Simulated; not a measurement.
**PrO2 (Fm-3m): how robust is the cRPA U?**

What does U in PrO2 (Fm-3m) depend on besides the window?

Main program and level: unnamed code; constrained RPA on LDA, plane waves, PAW.

The database entry behind the starting cell differs from later determinations by our own check (0.1 to 0.3 % short, probably kX units), so it need not match the best structure at ambient conditions.

## Step 1: Starting point

It takes space group Fm-3m (No. 225, cubic). Conventional cell: a = 5.381 Å, b = 5.381 Å, c = 5.381 Å, α = 90.00°, β = 90.00°, γ = 90.00°. Nearest to Pr lie 8 O at 2.33 Å. Nearest to O lie 4 Pr at 2.33 Å. Farther neighbours and most contacts between anions are not listed.

The cell and positions come from the Crystallography Open Database and are kept as given unless a step says otherwise. The program's search for lower electronic states was switched off, so nothing shows that the state found is the lowest. Spin-orbit coupling is left out unless a step names it. The default PAW set here is soft_2. Its files were made with PBE.

## Step 2: Base: Pr f, bands v1 to c6, 6×6×6 mesh, medium accuracy

Constrained RPA screens the interaction with every transition except those inside the target bands, which a later many-body model would treat itself.

The input, input.yaml:

```yaml
crystal:
  lattice:
    - [-2.6905, -2.6905, 0.0]
    - [-2.6905, 0.0, -2.6905]
    - [0.0, -2.6905, -2.6905]
  atoms:
    - { symbol: Pr, position: [0.0, 0.0, 0.0] }
    - { symbol: O, position: [0.25, 0.25, 0.25] }
    - { symbol: O, position: [0.75, 0.75, 0.75] }
kpoints:
  mp_grid: { grid: [12, 12, 12] }
hamiltonian:
  xc: lda
scf:
  occupations: { method: gaussian, width: 0.08 }
  n_extra_bands: 21
  max_iter: 150
  lower_state_search: "off"
output:
  crpa:
    kmesh: [6, 6, 6]
    target_bands: [v1, c6]
    projections: [{ species: Pr, l: f, shell: 4 }]
  local_orbitals:
    kmesh: [6, 6, 6]
    orbitals: [{ species: Pr, l: f, shell: 4 }]
    window: { bands: [v1, c6] }
    seedname: lo
```

Launch:

```console
$ dft run input.yaml --threads 8 --pin off --max-ram 14745MiB --backend cpu --events-out ev --progress --plain --runs-dir out
```

Numbers of over 12 decimals in the logs are rounded to 6 here.

The log of the run:

```text
Pr: projections on atomic orbitals take those of the free atom [Kr 4d10] 4f3 5s2 5p6 5d0 6s2, of charge +0.00 (hamiltonian.pseudopotentials.projection_atoms); the dataset's partial waves leave at most 1.4e-3 of an orbital's norm unspanned inside its sphere
scf.n_extra_bands = 21 over 13 filled bands (N_el = 25.0): the run solves 34 bands
Engine: dft, aarch64-unknown-linux-gnu
Pseudopotentials: kind: paw
Pseudopotential: Pr, paw, valence charge 13, recommended cutoff 420 eV (normal), Pr.paw
Pseudopotential: O, paw, valence charge 6, recommended cutoff 420 eV (normal), O.paw
Functional definition: SPW92
  exchange = slater_x
  correlation = pw_c
Crystal: 3 atoms, lattice volume = 38.952 Å³
Basis set: ecut = 420 eV, 749 PW (Γ)
Bands: 34, of which v1, the nominal top of the filled ones, is band 13 counted from 1 (12 counted from 0)
Symmetry: 48 space group operations
Space group: Fm-3m (ITA 225), of the structure as read, at distance tolerance 3.4e-5 Å
k-points: 72 of 1728
Non-local potential: Pr, projectors of the file, l = 0: 3, l = 1: 2, l = 2: 2, l = 3: 3
Non-local potential: O, projectors of the file, l = 0: 2, l = 1: 2, l = 2: 1
PAW form: soft (Blöchl's): semilocal exchange-correlation on the pseudo side does not see the compensation charge
PAW frozen core: Pr, regenerated for the run's functional, and the local potential with it (the file was generated under x = pbe(κ = 0.804, μ = 0.219515), c = pbe(β = 0.066725))
PAW frozen core: O, regenerated for the run's functional, and the local potential with it (the file was generated under x = pbe(κ = 0.804, μ = 0.219515), c = pbe(β = 0.066725))
PAW one-centre angular grid: Pr, 590 points (default); XC on 64 Gauss nodes
PAW one-centre angular grid: O, 110 points (default); XC on 64 Gauss nodes
Initial density: superposition of atomic densities (neutral atoms: chi_scale 0, normalization atom), corrected by the library's trained network
Initial wavefunctions: pseudopotential atomic-orbital guess
Functional: x = slater, c = lda
SCF iter   1: F=—  HF=-7867.460808 eV  |F-HF|=—  |Δ(HF+E_count)|=         —  Δρ=3.66e-2  dr2=5.47e-1  ethr=1.77e-3  ⟨swp⟩=5.1  Hψ=11620  notcnv=0  defer=258
preconditioner: auto → LDOS  [metal: Δε(μ)=0.003 eV  Ē_g=19.744 eV  σ=0.080 eV  W_gap=0.02  n_scr=14 (ndim 8)  ℏωp=28.5 eV  f_vac=0.039  D(μ)=16.88/eV (n_scr^D=458)  β→1.0]
SCF iter   2: F=—  HF=-7867.617050 eV  |F-HF|=—  |Δ(HF+E_count)|=   1.56e-1  Δρ=6.19e-2  dr2=1.40e0  ethr=1.77e-3  ⟨swp⟩=2.4  Hψ=4340  notcnv=0  defer=742  recentre
SCF iter   3: F=—  HF=-7867.410442 eV  |F-HF|=—  |Δ(HF+E_count)|=   2.07e-1  Δρ=2.22e-3  dr2=1.45e-3  ethr=1.77e-3  ⟨swp⟩=2.3  Hψ=3362  notcnv=0  defer=729
[...]
cRPA screening: q 22/216 (q-point 8)
cRPA screening: q 28/216 (q-point 9)
cRPA screening: q 52/216 (q-point 10)
cRPA screening: q 76/216 (q-point 11)
cRPA screening: q 100/216 (q-point 12)
cRPA screening: q 112/216 (q-point 15)
cRPA screening: q 118/216 (q-point 16)
cRPA screening: q 142/216 (q-point 17)
cRPA screening: q 154/216 (q-point 22)
cRPA screening: q 157/216 (q-point 52)
cRPA screening: q 181/216 (q-point 53)
cRPA screening: q 205/216 (q-point 59)
SCF converged after 8 iterations
Free energy (F): -7867.410238 eV
Harris-Foulkes:  -7867.410238 eV  (|F-HF|=3.65e-8)
Internal energy: -7867.356556 eV  (E = F + TS)
E sigma→0 (E₀):  -7867.383397 eV
Entropy (-TS):   -0.053682 eV (-17.894 meV/atom)
Fermi energy:    12.549541 eV
--- Per-component energies (eV) ---
  E_band       = 30.943473
  E_kinetic    = 711.281743
  E_local      = -1049.187431  (includes V_loc(G=0)·N_el)
  E_nonlocal   = 140.147727
  E_hartree    = 368.598929
  E_xc         = -376.844957
  E_vxc        = -444.047926  (∫ρ·V_xc dr)
  E_paw        = -5743.931068  (= ΣΔE_a)
  E_vpaw       = -64.454379  (= ΣTr[D̂ρ^β])
  E_aug_tail   = 0.005029  (compensation charges beyond the density's cutoff)
  E_ewald      = -1918.190864
  E_core_change = 0.764336  (= ΣΔE_core)
  E_smearing   = -0.053682  (= −TS)
  E_closure    = 0.000000  (closes the sum)
  Σ components = -7867.410238   (vs F -7867.410238, Δ=0.00e0)
--- Band table (eV; the first three rows and the last of 72) ---
  k-point 0: bands = [... 9 lower, 10.2030, 10.2030, 10.2030, 12.7151, 12.7151, 12.7151, 12.9363, 13.4620, ... 17 higher]
  k-point 1: bands = [... 9 lower, 10.1339, 10.1764, 10.1764, 12.7106, 12.7106, 12.7157, 12.9460, 13.3944, ... 17 higher]
  k-point 2: bands = [... 9 lower, 9.9656, 10.1083, 10.1083, 12.6958, 12.6958, 12.7172, 12.9739, 13.2295, ... 17 higher]
  k-point 71: bands = [... 9 lower, 9.7287, 10.0845, 10.2044, 12.5549, 12.6393, 12.6393, 12.8563, 12.8617, ... 17 higher]
--- cRPA (band scheme, projected local orbitals): target bands 13..19 (1-based), 7 Wannier function(s), 6×6×6 mesh, 38 bands' worth read of 43 solved, ecut_chi 136.0 eV, v(q+G=0) probe_charge, pair densities all_electron ---
  bands read: the sum over 38 bands ends inside a degenerate multiplet in 11 slots, whose members it reads at an even weight; the widest, k=0: bands 38 to 40 (counted from 1) at 1/3 each
  χ-basis size per q: N_G = 136..150
  window electrons = 1.0000, filled by tetrahedron_uncorrected; constrained ε̄⁻¹(q = 0, 0) head = 0.124151; min gauge Gram eig = 0.6519
  Kanamori averages over each shell's own Wannier functions (sites counted from 0, functions from 1):
    Site 0, 4F, 7 of 7 f orbitals (Wannier functions 1, 2, 3, 4, 5, 6, 7; wannier90's mr 1, 2, 3, 4, 5, 6, 7):
      screened: U = 3.2658 eV, U' = 2.2499 eV, J = 0.4763 eV
      screened f-shell averages: U_bar = F0 = 2.3951 eV, J_bar = 0.6214 eV
      screened, to within: U = 8.0e-3 eV, U' = 8.0e-3 eV, J = 7.6e-4 eV
      screened f-shell averages, to within: U_bar = 6.7e-3 eV, J_bar = 9.9e-4 eV
      bare: V = 24.0388 eV, V' = 22.6302 eV, J = 0.6471 eV
      bare f-shell averages: V_bar = F0 = 22.8314 eV, J_bar = 0.8484 eV
  Hermiticity witness max|P − P†| over intra, direct and exchange elements: 2.13e-14 eV (screened), 7.11e-15 eV (bare)
  Reality witness max|Im| over intra, direct and exchange elements: 2.20e-17 eV (screened), 8.52e-19 eV (bare)
```

The job ended after 4.1 min (8 threads of Arm Neoverse V1, shared host; peak memory 0.77 GiB).

This step gave:

* U: 3.266 eV
* U prime (inter-orbital): 2.250 eV
* J: 0.4763 eV
* bare V: 24.04 eV
* bare J: 0.6471 eV
* stated bound on U: 0.007957 eV
* U over bare V: 0.1359
* electrons in the window: 1.000
* head of the constrained inverse dielectric matrix: 0.1242
* least eigenvalue of the projection's overlap: 0.6519
* target functions: 7
* bands in the sums: 38
* r.m.s. miss of the model bands: 0.001066 eV
* width of the target bands: 1.219 eV
* weight of the projected orbitals in the window: 0.8840

On the Pr f shell, screening brings the on-site interaction from 24.0 eV down to U = 3.27 eV.

## Step 3: Changed: 4×4×4 mesh

input.yaml, the sections that differ from step 2:

```yaml
output:
  crpa:
    kmesh: [4, 4, 4]
    target_bands: [v1, c6]
    projections: [{ species: Pr, l: f, shell: 4 }]
# crystal, kpoints, hamiltonian, scf: as in step 2
```

The log of the run:

```text
[...]
Crystal: 3 atoms, lattice volume = 38.952 Å³
Basis set: ecut = 420 eV, 749 PW (Γ)
Bands: 34, of which v1, the nominal top of the filled ones, is band 13 counted from 1 (12 counted from 0)
Symmetry: 48 space group operations
[...]
k-points: 72 of 1728
[...]
SCF iter   1: F=—  HF=-7867.460808 eV  |F-HF|=—  |Δ(HF+E_count)|=         —  Δρ=3.66e-2  dr2=5.47e-1  ethr=1.77e-3  ⟨swp⟩=5.1  Hψ=11620  notcnv=0  defer=258
[...]
SCF iter   8: F=-7867.410238 eV  HF=-7867.410238 eV  |F-HF|=3.65e-8  |Δ(HF+E_count)|=   1.80e-8  Δρ=9.20e-6  dr2=3.68e-8  ethr=4.00e-10  ⟨swp⟩=2.0  Hψ=3664  notcnv=0
SCF 1 converged in 8 iterations: F = -7867.410238 eV  dr2 = 3.68e-8
[...]
NSCF: frozen V_eff on 8 k-points
[...]
cRPA screening: q 1/64
cRPA screening: q 2/64
cRPA screening: q 10/64 (q-point 3)
cRPA screening: q 14/64 (q-point 6)
cRPA screening: q 20/64 (q-point 7)
cRPA screening: q 44/64 (q-point 8)
cRPA screening: q 56/64 (q-point 11)
cRPA screening: q 59/64 (q-point 28)
SCF converged after 8 iterations
Free energy (F): -7867.410238 eV
[...]
Internal energy: -7867.356556 eV  (E = F + TS)
E sigma→0 (E₀):  -7867.383397 eV
Entropy (-TS):   -0.053682 eV (-17.894 meV/atom)
Fermi energy:    12.549541 eV
[...]
--- Band table (eV; the first three rows and the last of 72) ---
  k-point 0: bands = [... 9 lower, 10.2030, 10.2030, 10.2030, 12.7151, 12.7151, 12.7151, 12.9363, 13.4620, ... 17 higher]
  k-point 1: bands = [... 9 lower, 10.1339, 10.1764, 10.1764, 12.7106, 12.7106, 12.7157, 12.9460, 13.3944, ... 17 higher]
  k-point 2: bands = [... 9 lower, 9.9656, 10.1083, 10.1083, 12.6958, 12.6958, 12.7172, 12.9739, 13.2295, ... 17 higher]
  k-point 71: bands = [... 9 lower, 9.7287, 10.0845, 10.2044, 12.5549, 12.6393, 12.6393, 12.8563, 12.8617, ... 17 higher]
[...]
χ-basis size per q: N_G = 133..150
[...]
screened: U = 3.2699 eV, U' = 2.2542 eV, J = 0.4763 eV
      screened f-shell averages: U_bar = F0 = 2.3993 eV, J_bar = 0.6214 eV
      screened, to within: U = 8.3e-3 eV, U' = 8.3e-3 eV, J = 7.7e-4 eV
      screened f-shell averages, to within: U_bar = 6.9e-3 eV, J_bar = 1.0e-3 eV
      bare: V = 24.0565 eV, V' = 22.6478 eV, J = 0.6472 eV
      bare f-shell averages: V_bar = F0 = 22.8491 eV, J_bar = 0.8485 eV
[...]
```

Run time: 40 s. Hardware: 8 threads; peak memory 0.65 GiB; 4.8 min of CPU time.

Numbers from this step:

* U: 3.270 eV
* U prime (inter-orbital): 2.254 eV
* J: 0.4763 eV
* bare V: 24.06 eV
* bare J: 0.6472 eV
* stated bound on U: 0.008216 eV
* U over bare V: 0.1359
* electrons in the window: 1.000
* head of the constrained inverse dielectric matrix: 0.1225
* least eigenvalue of the projection's overlap: 0.6519
* target functions: 7
* bands in the sums: 38
* width of the target bands: 1.219 eV
* weight of the projected orbitals in the window: 0.8840

On the Pr f shell, screening brings the on-site interaction from 24.1 eV down to U = 3.27 eV.

## Step 4: Changed: 8×8×8 mesh

Edit input.yaml of step 3 so:

```diff
@@ -20,3 +20,3 @@
   crpa:
-    kmesh: [4, 4, 4]
+    kmesh: [8, 8, 8]
     target_bands: [v1, c6]
```

The log of the run:

```text
[...]
Crystal: 3 atoms, lattice volume = 38.952 Å³
Basis set: ecut = 420 eV, 749 PW (Γ)
Bands: 34, of which v1, the nominal top of the filled ones, is band 13 counted from 1 (12 counted from 0)
Symmetry: 48 space group operations
[...]
k-points: 72 of 1728
[...]
χ-basis size per q: N_G = 133..150
[...]
screened: U = 3.2623 eV, U' = 2.2464 eV, J = 0.4763 eV
      screened f-shell averages: U_bar = F0 = 2.3915 eV, J_bar = 0.6214 eV
      screened, to within: U = 7.6e-3 eV, U' = 7.6e-3 eV, J = 7.6e-4 eV
      screened f-shell averages, to within: U_bar = 6.3e-3 eV, J_bar = 9.8e-4 eV
      bare: V = 24.0349 eV, V' = 22.6262 eV, J = 0.6471 eV
      bare f-shell averages: V_bar = F0 = 22.8275 eV, J_bar = 0.8484 eV
[...]
[key lines of the parts left out:]
SCF converged after 8 iterations
Free energy (F): -7867.410238 eV
Fermi energy:    12.549541 eV
```

Wall time 20 min (8 threads); peak memory 0.99 GiB.

This step gave:

```yaml
u: 3.262 eV
u_prime_inter_orbital: 2.246 eV
j: 0.4763 eV
bare_v: 24.03 eV
bare_j: 0.6471 eV
stated_bound_on_u: 0.007585 eV
u_over_bare_v: 0.1357
electrons_in_the_window: 1.000
head_of_the_constrained_inverse_dielectric_matrix: 0.1241
least_eigenvalue_of_the_projection_s_overlap: 0.6519
target_functions: 7
bands_in_the_sums: 38
width_of_the_target_bands: 1.219 eV
weight_of_the_projected_orbitals_in_the_window: 0.8840
```

On the Pr f shell, screening brings the on-site interaction from 24.0 eV down to U = 3.26 eV.

## Step 5: Changed: accuracy high

Edit input.yaml of step 4 so:

```diff
@@ -20,4 +20,5 @@
   crpa:
-    kmesh: [8, 8, 8]
+    kmesh: [6, 6, 6]
     target_bands: [v1, c6]
     projections: [{ species: Pr, l: f, shell: 4 }]
+    accuracy: high
```

The log of the run:

```text
[...]
Crystal: 3 atoms, lattice volume = 38.952 Å³
Basis set: ecut = 420 eV, 749 PW (Γ)
Bands: 34, of which v1, the nominal top of the filled ones, is band 13 counted from 1 (12 counted from 0)
Symmetry: 48 space group operations
[...]
k-points: 72 of 1728
[...]
χ-basis size per q: N_G = 136..150
[...]
screened: U = 3.2658 eV, U' = 2.2498 eV, J = 0.4763 eV
      screened f-shell averages: U_bar = F0 = 2.3949 eV, J_bar = 0.6215 eV
      screened, to within: U = 5.4e-4 eV, U' = 5.4e-4 eV, J = 1.1e-4 eV
      screened f-shell averages, to within: U_bar = 3.6e-4 eV, J_bar = 1.4e-4 eV
      bare: V = 24.0388 eV, V' = 22.6302 eV, J = 0.6471 eV
      bare f-shell averages: V_bar = F0 = 22.8314 eV, J_bar = 0.8484 eV
[...]
[key lines of the parts left out:]
SCF converged after 8 iterations
Free energy (F): -7867.410238 eV
Fermi energy:    12.549541 eV
```

It took 5.8 min on 8 threads; peak memory 0.85 GiB; 43 min of CPU time.

Numbers from this step:

* U: 3.266 eV
* U prime (inter-orbital): 2.250 eV
* J: 0.4763 eV
* bare V: 24.04 eV
* bare J: 0.6471 eV
* stated bound on U: 5.38e-4 eV
* U over bare V: 0.1359
* electrons in the window: 1.000
* head of the constrained inverse dielectric matrix: 0.1242
* least eigenvalue of the projection's overlap: 0.6519
* target functions: 7
* bands in the sums: 38
* width of the target bands: 1.219 eV
* weight of the projected orbitals in the window: 0.8840

On the Pr f shell, screening brings the on-site interaction from 24.0 eV down to U = 3.27 eV.

(Continued in part 2 of 2.)

[Paths, hosts, dates, memory and timing lines, banners, echoed tables and standing remarks are left out of the program output.]

[Logs are printed without paths, hosts, clocks, repeated set-up lines and the standing remarks that a program may print on its own settings, such as how far it seeks lower states.]

[Runs of the session that timed out or met a known fault of the program may be left out.]

[Hosts, paths, dates, database ids (printed as entryN), source tags and the programs' standing remarks are cut or masked in the printed files.]
